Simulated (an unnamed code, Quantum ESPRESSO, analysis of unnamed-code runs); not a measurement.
# Li2O (Fm-3m):V_O, transition levels from a 81-atom cell

Aim: transition levels and formation energies of V_O in Li2O (Fm-3m), from a cell of 81 host atoms with 1 O taken out.

Main program and level: unnamed code; plane-wave PAW DFT, PBEsol.

**1. Starting point**

The cell holds 80 atoms: 54 Li and 26 O. Cell: a = 9.719 Å, b = 9.719 Å, c = 9.719 Å, α = 60.0°, β = 60.0°, γ = 60.0°. It derives from Li2O (space group Fm-3m). Nearest the centre at fractional (0.667, 0.333, 0.667): Li31 at 1.98 Å, Li44 at 1.98 Å, Li68 at 1.98 Å, Li34 at 1.98 Å, Li62 at 1.98 Å, Li58 at 1.98 Å, Li40 at 1.98 Å, Li71 at 1.98 Å.

Structure file:

```xyz
80
Lattice="0.0000 6.8726 6.8726 6.8726 0.0000 6.8726 6.8726 6.8726 0.0000" Properties=species:S:1:pos:R:3 pbc="T T T"
Li    3.4363    3.4363    3.4363
Li    1.1454    1.1454    1.1454
O     0.0000    0.0000    0.0000
Li    5.7272    5.7272    3.4363
Li    3.4363    3.4363    1.1454
O     2.2909    2.2909    0.0000
Li    8.0180    8.0180    3.4363
Li    5.7272    5.7272    1.1454
O     4.5817    4.5817    0.0000
Li    5.7272    3.4363    5.7272
Li    3.4363    1.1454    3.4363
O     2.2909    0.0000    2.2909
Li    8.0180    5.7272    5.7272
Li    5.7272    3.4363    3.4363
O     4.5817    2.2909    2.2909
Li   10.3089    8.0180    5.7272
Li    8.0180    5.7272    3.4363
O     6.8726    4.5817    2.2909
Li    8.0180    3.4363    8.0180
Li    5.7272    1.1454    5.7272
O     4.5817    0.0000    4.5817
Li   10.3089    5.7272    8.0180
Li    8.0180    3.4363    5.7272
O     6.8726    2.2909    4.5817
Li   12.5997    8.0180    8.0180
Li   10.3089    5.7272    5.7272
O     9.1634    4.5817    4.5817
Li    3.4363    5.7272    5.7272
Li    1.1454    3.4363    3.4363
O     0.0000    2.2909    2.2909
Li    5.7272    8.0180    5.7272
Li    3.4363    5.7272    3.4363
O     2.2909    4.5817    2.2909
Li    8.0180   10.3089    5.7272
Li    5.7272    8.0180    3.4363
O     4.5817    6.8726    2.2909
Li    5.7272    5.7272    8.0180
Li    3.4363    3.4363    5.7272
O     2.2909    2.2909    4.5817
Li    8.0180    8.0180    8.0180
Li    5.7272    5.7272    5.7272
O     4.5817    4.5817    4.5817
Li   10.3089   10.3089    8.0180
Li    8.0180    8.0180    5.7272
O     6.8726    6.8726    4.5817
Li    8.0180    5.7272   10.3089
Li    5.7272    3.4363    8.0180
O     4.5817    2.2909    6.8726
Li   10.3089    8.0180   10.3089
Li    8.0180    5.7272    8.0180
O     6.8726    4.5817    6.8726
Li   12.5997   10.3089   10.3089
Li   10.3089    8.0180    8.0180
O     9.1634    6.8726    6.8726
Li    3.4363    8.0180    8.0180
Li    1.1454    5.7272    5.7272
O     0.0000    4.5817    4.5817
Li    5.7272   10.3089    8.0180
Li    3.4363    8.0180    5.7272
O     2.2909    6.8726    4.5817
Li    8.0180   12.5997    8.0180
Li    5.7272   10.3089    5.7272
O     4.5817    9.1634    4.5817
Li    5.7272    8.0180   10.3089
Li    3.4363    5.7272    8.0180
O     2.2909    4.5817    6.8726
Li    8.0180   10.3089   10.3089
Li    5.7272    8.0180    8.0180
O     4.5817    6.8726    6.8726
Li   10.3089   12.5997   10.3089
Li    8.0180   10.3089    8.0180
Li    8.0180    8.0180   12.5997
Li    5.7272    5.7272   10.3089
O     4.5817    4.5817    9.1634
Li   10.3089   10.3089   12.5997
Li    8.0180    8.0180   10.3089
O     6.8726    6.8726    9.1634
Li   12.5997   12.5997   12.5997
Li   10.3089   10.3089   10.3089
O     9.1634    9.1634    9.1634
```

Screening for the image-charge correction: ε∞ = 2.94, ε0 = 7.43, from a response run on this crystal (DFPT, PBEsol, ph.x of Quantum ESPRESSO) at that run's own cell.

The cell's shortest repeat is 9.7 Å.

**2. The unnamed code: the charge states**

Each charge needs its own total energy at its own relaxed structure. The first state starts from small random displacements of the atoms near the defect, and the others from the structure of a charge already relaxed. A uniform background keeps charged cells neutral.

Method: plane-wave PAW DFT, PBEsol. One state in full; the table below says how the others differ.

input.yaml reads:

```yaml
crystal:
  lattice:
    - [0.0, 6.8725859232, 6.8725859232]
    - [6.8725859232, 0.0, 6.8725859232]
    - [6.8725859232, 6.8725859232, 0.0]
  atoms:
    - { symbol: Li, position: [0.25, 0.25, 0.25] }
    - { symbol: Li, position: [0.0833333333, 0.0833333333, 0.0833333333] }
[... 28 atom lines left out ...]
    - { symbol: Li, position: [0.581081264, 0.2507230988, 0.5889023042] }
[... 2 atom lines left out ...]
    - { symbol: Li, position: [0.5837239652, 0.2554778749, 0.9153982967] }
[... 5 atom lines left out ...]
    - { symbol: Li, position: [0.5799018582, 0.5795164591, 0.5873555612] }
[... 3 atom lines left out ...]
    - { symbol: Li, position: [0.4182070366, 0.4214438477, 0.748813508] }
    - { symbol: O, position: [0.3394774436, 0.3322481299, 0.6649136475] }
[... 12 atom lines left out ...]
    - { symbol: Li, position: [0.9115721508, 0.2496400089, 0.5836141385] }
[... 3 atom lines left out ...]
    - { symbol: Li, position: [0.74412924, 0.0844598424, 0.7540956282] }
    - { symbol: O, position: [0.6662095032, 0.0020256127, 0.6707500701] }
[... 2 atom lines left out ...]
    - { symbol: O, position: [0.6642214522, 0.3367671982, -0.004657888] }
[... 1 atom line left out ...]
    - { symbol: Li, position: [0.7469679171, 0.422763129, 0.4141664542] }
[... 2 atom lines left out ...]
    - { symbol: Li, position: [0.7481135813, 0.4165285681, 0.7558755263] }
[... 8 atom lines left out ...]
    - { symbol: O, position: [0.6626355181, 0.6645504011, 0.6671610679] }
total_charge: 2
basis:
  ecutwfc: 420
  xc_grid: 2
hamiltonian:
  xc: pbesol
  pseudopotentials: { kind: paw, paw: { folder: soft_1 }, xc_functional: pbe }
kpoints:
  mp_grid: { grid: [1, 1, 1], shift: [0.25, 0.25, 0.25] }
scf:
  occupations: { method: fixed }
  max_iter: 100
output:
  forces: true
  eigenvalues: unsolved
  write_density: true
  write_potential: true
  volumetric_format: npy
relax:
  f_tol: 0.02
  max_steps: 70
```

Launch:

```console
> dft run input.yaml --threads 4 --pin off --max-ram 16015MiB --backend cpu --events-out ev --progress --plain --runs-dir out
```

Numbers of over 12 decimals in the logs are rounded to 6 here.

What it wrote:

```text
[... repeated set-up lines and file paths are left out, and long positions are rounded to six places ...]
settings of this run that can trade accuracy for cost: output.eigenvalues: unsolved. Do not mix this run's numbers with those of runs without the same settings; the input reference describes each key
The last accepted step is kept in <dir> (removed where the run ends without a failure and the disk answers)
Engine: dft, x86_64-unknown-linux-gnu
Pseudopotentials: kind: paw
Pseudopotential: Li, paw, valence charge 3, recommended cutoff 420 eV (normal), soft_1/Li.paw
Pseudopotential: O, paw, valence charge 6, recommended cutoff 420 eV (normal), soft_1/O.paw
Functional definition: PBEsol
  exchange = pbesol_x
  correlation = pbesol_c
Crystal: 80 atoms, lattice volume = 649.218 Å³
Basis set: ecut = 420 eV, 12627 PW (Γ), exchange–correlation on 144×144×144 points (8 copies of the dense FFT grid, shifted against one another)
Bands: 238, of which v1, the nominal top of the filled ones, is band 158 counted from 1 (157 counted from 0)
Symmetry: 1 space group operations
Space group: P1 (ITA 1), of the structure as read, at distance tolerance 8.7e-5 Å
k-points: 1
Non-local potential: Li, projectors of the file, l = 0: 3, l = 1: 2, l = 2: 1
Non-local potential: O, projectors of the file, l = 0: 2, l = 1: 2, l = 2: 1
PAW form: soft (Blöchl's): semilocal exchange-correlation on the pseudo side does not see the compensation charge
PAW frozen core: O, regenerated for the run's functional, and the local potential with it (the file was generated under x = pbe(κ = 0.804, μ = 0.219515), c = pbe(β = 0.066725))
[...]
[... 3 atoms left out ...]
  atom  62  Li    -0.00002947    -0.00040569     0.00286915
  [... 3 atoms left out ...]
  atom  66  O      0.00064541     0.00112124    -0.00161877
  [... 1 atom left out ...]
  atom  68  Li     0.00207549     0.00180626    -0.00113653
  [... 2 atoms left out ...]
  atom  71  Li    -0.00066693    -0.00039644     0.00037565
[...]
max |Σ_I F_I| component: 8.05e-8 eV/Å
--- Band table (eV) ---
  k-point 0: bands = ["-39.5397", "-39.5194", "-39.5175", "-39.5166", [... 230 left out ...] "16.0709", "16.1020", "16.1821", "16.1968"]
--- Relaxed structure (5 steps of the walk, 5 accepted, 0 SCFs on fresh bases) ---
  F+E_penalty+E_count = -25632.21791306 eV   max|allowed force component| = 1.136e-2 eV/Å
  atoms:
    - { symbol: Li, position: [0.250648, 0.249362, 0.250615] }
    - { symbol: Li, position: [0.084842, 0.079592, 0.084800] }
[...]
- { symbol: Li, position: [0.569861, 0.236613, 0.569865] }
[...]
- { symbol: Li, position: [0.569847, 0.236634, 0.956956] }
[...]
- { symbol: Li, position: [0.569909, 0.623558, 0.569905] }
[...]
- { symbol: Li, position: [0.376098, 0.430486, 0.763795] }
    - { symbol: O, position: [0.335310, 0.333429, 0.666711] }
[...]
- { symbol: Li, position: [0.956843, 0.236664, 0.569897] }
    [... 3 atoms left out ...]
    - { symbol: Li, position: [0.763675, 0.042914, 0.763785] }
    [... 3 atoms left out ...]
    - { symbol: O, position: [0.666780, 0.333526, -0.001788] }
    [... 1 atom left out ...]
    - { symbol: Li, position: [0.763765, 0.430492, 0.376081] }
    [... 2 atoms left out ...]
    - { symbol: Li, position: [0.763791, 0.430504, 0.763829] }
    [... 9 atoms left out ...]
settings of this run that can trade accuracy for cost: output.eigenvalues: unsolved. Do not mix this run's numbers with those of runs without the same settings; the input reference describes each key
[key lines of the parts left out:]
SCF converged after 7 iterations
Free energy (F): -25632.217913 eV
Fermi energy:    2.811629 eV
```

Elapsed: 21 s, on 4 threads of Intel Xeon Platinum 8488C (Sapphire Rapids), shared host; peak memory 1.1 GiB; 73 s of CPU time.

The runs, on 4 threads of Intel Xeon Platinum 8488C (Sapphire Rapids), shared host:

| charge | moment held (μB) | k-points | occupations | outcome | force calls | largest force component (eV/Å) | time |
| --- | --- | --- | --- | --- | --- | --- | --- |
| +2 | no spin | one point at (¼, ¼, ¼) | fixed | converged | 5 | 0.011 | 21 s |
| 0 | no spin | one point at (¼, ¼, ¼) | fixed | converged | 4 | 0.0071 | 16 s |
| −1 | 1 | one point at (¼, ¼, ¼) | fixed | converged | 5 | 0.0075 | 43 s |
| +1 | 1 | one point at (¼, ¼, ¼) | fixed | converged | 4 | 0.012 | 32 s |

**3. Corrections and levels**

A charged cell interacts with its periodic copies and the background. The energy of a point charge, screened by the host's static dielectric constant, removes the leading part. The potential at far atoms (Gaussian weight of 0.7 Å), less the host's and less the model's, gives a shift, which enters times the charge.

The host is the defect-free supercell at the same k-points; band edges come from the unit cell, dense mesh. Chemical potentials: Li (bcc) and O (O2 molecule), in the same program.

unnamed code, by state, in eV:

| charge | moment (μB) | energy over the host, electrons at the valence top | point-charge term | shift at far sites | its spread | correction |
| --- | --- | --- | --- | --- | --- | --- |
| +2 | 0 | 560.198 | 1.294 | -0.215 | 0.090 | 0.863 |
| 0 | 0 | 564.843 | 0.000 | -0.142 | 0.025 | 0.000 |
| −1 | 1 | 570.029 | 0.323 | -0.052 | 0.031 | 0.375 |
| +1 | 1 | 562.144 | 0.323 | -0.172 | 0.055 | 0.151 |

Potentials at atomic sites for charge +2, some of the atoms:

| atom | distance from the model charge, at the starting site (Å) | potential less the host's (eV) | point-charge model (eV) |
| --- | --- | --- | --- |
| Li58 | 2.303 | -0.389 | -0.458 |
| Li44 | 2.306 | -0.389 | -0.456 |
| O69 | 3.220 | -0.165 | -0.044 |
| O77 | 3.222 | -0.160 | -0.043 |
| Li59 | 3.850 | -0.112 | 0.105 |
| Li50 | 3.853 | -0.107 | 0.105 |
| Li78 | 3.854 | -0.107 | 0.106 |
| Li67 | 3.855 | -0.112 | 0.106 |
| Li14 | 3.855 | -0.109 | 0.106 |
| O30 | 4.601 | -0.218 | 0.220 |
| Li65 | 4.992 | 0.042 | 0.180 |
| Li11 | 4.994 | 0.049 | 0.180 |
| Li46 | 4.995 | 0.049 | 0.180 |
| O27 | 5.610 | 0.002 | 0.218 |
| Li32 | 5.947 | 0.096 | 0.226 |
| Li19 | 5.961 | -0.087 | 0.267 |

Levels between the charges obtained, the lowest state of each, in eV from the valence top:

| level | corrected | uncorrected |
| --- | --- | --- |
| (+2/+1) | 1.234 | 1.946 |
| (+1/0) | 2.547 | 2.699 |
| (0/−1) | 5.561 | 5.186 |

Limit set by the element alone; other compounds of these elements are not counted. Chemical potentials from the elements' reference states: Li 0.00 eV, O -5.60 eV. Formation energy by charge state (Li-rich; gap 4.88 eV):

| charge | at valence top (eV) | at conduction bottom (eV) | correction included (eV) |
| --- | --- | --- | --- |
| +2 | -2.83 | 6.93 | 0.86 |
| +1 | -1.59 | 3.28 | 0.15 |
| 0 | 0.96 | 0.96 | 0.00 |
| −1 | 6.52 | 1.64 | 0.38 |

Fermi level (eV), lowest formation energy (eV) and a bar from the least value:
```
     0.00      -2.83 
     0.44      -1.94 #######
     0.89      -1.05 ##############
     1.33      -0.26 ####################
     1.77       0.18 ########################
     2.21       0.62 ###########################
     2.66       0.96 ##############################
     3.10       0.96 ##############################
     3.55       0.96 ##############################
     3.99       0.96 ##############################
     4.43       0.96 ##############################
     4.88       0.96 ##############################
```

Limit set by the element alone; other compounds of these elements are not counted. Chemical potentials from the elements' reference states: O 0.00 eV, Li -2.80 eV. Formation energies (O-rich), with the Fermi level at the valence top and at the conduction bottom (gap 4.88 eV):

| charge | at valence top (eV) | at conduction bottom (eV) | correction included (eV) |
| --- | --- | --- | --- |
| +2 | 2.77 | 12.52 | 0.86 |
| +1 | 4.00 | 8.88 | 0.15 |
| 0 | 6.55 | 6.55 | 0.00 |
| −1 | 12.11 | 7.24 | 0.38 |

| Fermi level (eV) | lowest formation energy (eV) |
| --- | --- |
| 0.00 | 2.77 |
| 0.44 | 3.66 |
| 0.89 | 4.54 |
| 1.33 | 5.33 |
| 1.77 | 5.78 |
| 2.21 | 6.22 |
| 2.66 | 6.55 |
| 3.10 | 6.55 |
| 3.55 | 6.55 |
| 3.99 | 6.55 |
| 4.43 | 6.55 |
| 4.88 | 6.55 |

**4. What came out**

```
gap of the host                                                                                            : 4.88 eV
level (plus 2/plus 1)                                                                                      : 1.23 eV above the valence top
level (plus 1/0)                                                                                           : 2.55 eV above the valence top
formation energy at charge plus 2, Fermi level at the valence top, the exchanged atoms from their elements : 2.77 eV
formation energy at charge plus 1, Fermi level at the valence top, the exchanged atoms from their elements : 4.00 eV
formation energy at charge 0, Fermi level at the valence top, the exchanged atoms from their elements      : 6.55 eV
```

With the unnamed code, V_O has (+2/+1) at 1.23 and (+1/0) at 2.55 eV above the valence top, in a gap of 4.88 eV (charges −1 to +2 were run). The largest correction, 0.863 eV at charge +2, is 1.294 eV from the point charge and -0.431 eV from the shift. Of the steps between neighbouring charges, (0/−1) (5.56 eV) lies outside the gap. Where such a step puts a carrier into a host band, it costs more at these k-points than at the band edge (no band-filling term is applied), and its value means little; where the carrier stays bound, the too small gap or a large relaxation puts the step outside. At charge −1 the highest filled level, taken at these k-points, reaches the height of the host's conduction bottom or passes it, so a bound state there is at best a resonance with the band. The potential shift scatters over the far sites; times the charge that is up to 0.18 eV, a measure of how far the corrections hold. Under Li-rich conditions the lowest formation energy of the charges run is negative for Fermi levels from 0.00 to 1.59 eV. The elemental reference is the O2 molecule, taken at 0 K, with no correction of the binding and no zero-point energy. What this leaves open: one k-point off the zone centre stands for the whole zone; the host was not tested for a distortion of lower energy; PBEsol makes the gap too small and tends to spread out bound carriers.

[Logs are printed without paths, hosts, clocks, repeated set-up lines and the standing remarks that a program may print on its own settings, such as how far it seeks lower states.]

[Hosts, paths, dates, database ids (printed as entryN), source tags and the programs' standing remarks are cut or masked in the printed files.]

[Where a table of states has a column of steps, it counts the stored structures, which are thinned; the runs took as many ionic steps or more.]

[For some hosts the program warned that the k-mesh of the response run may be too coarse for force constants and the static dielectric constant; such warnings are not shown here.]

[This study's Quantum ESPRESSO runs used version 7.5.]
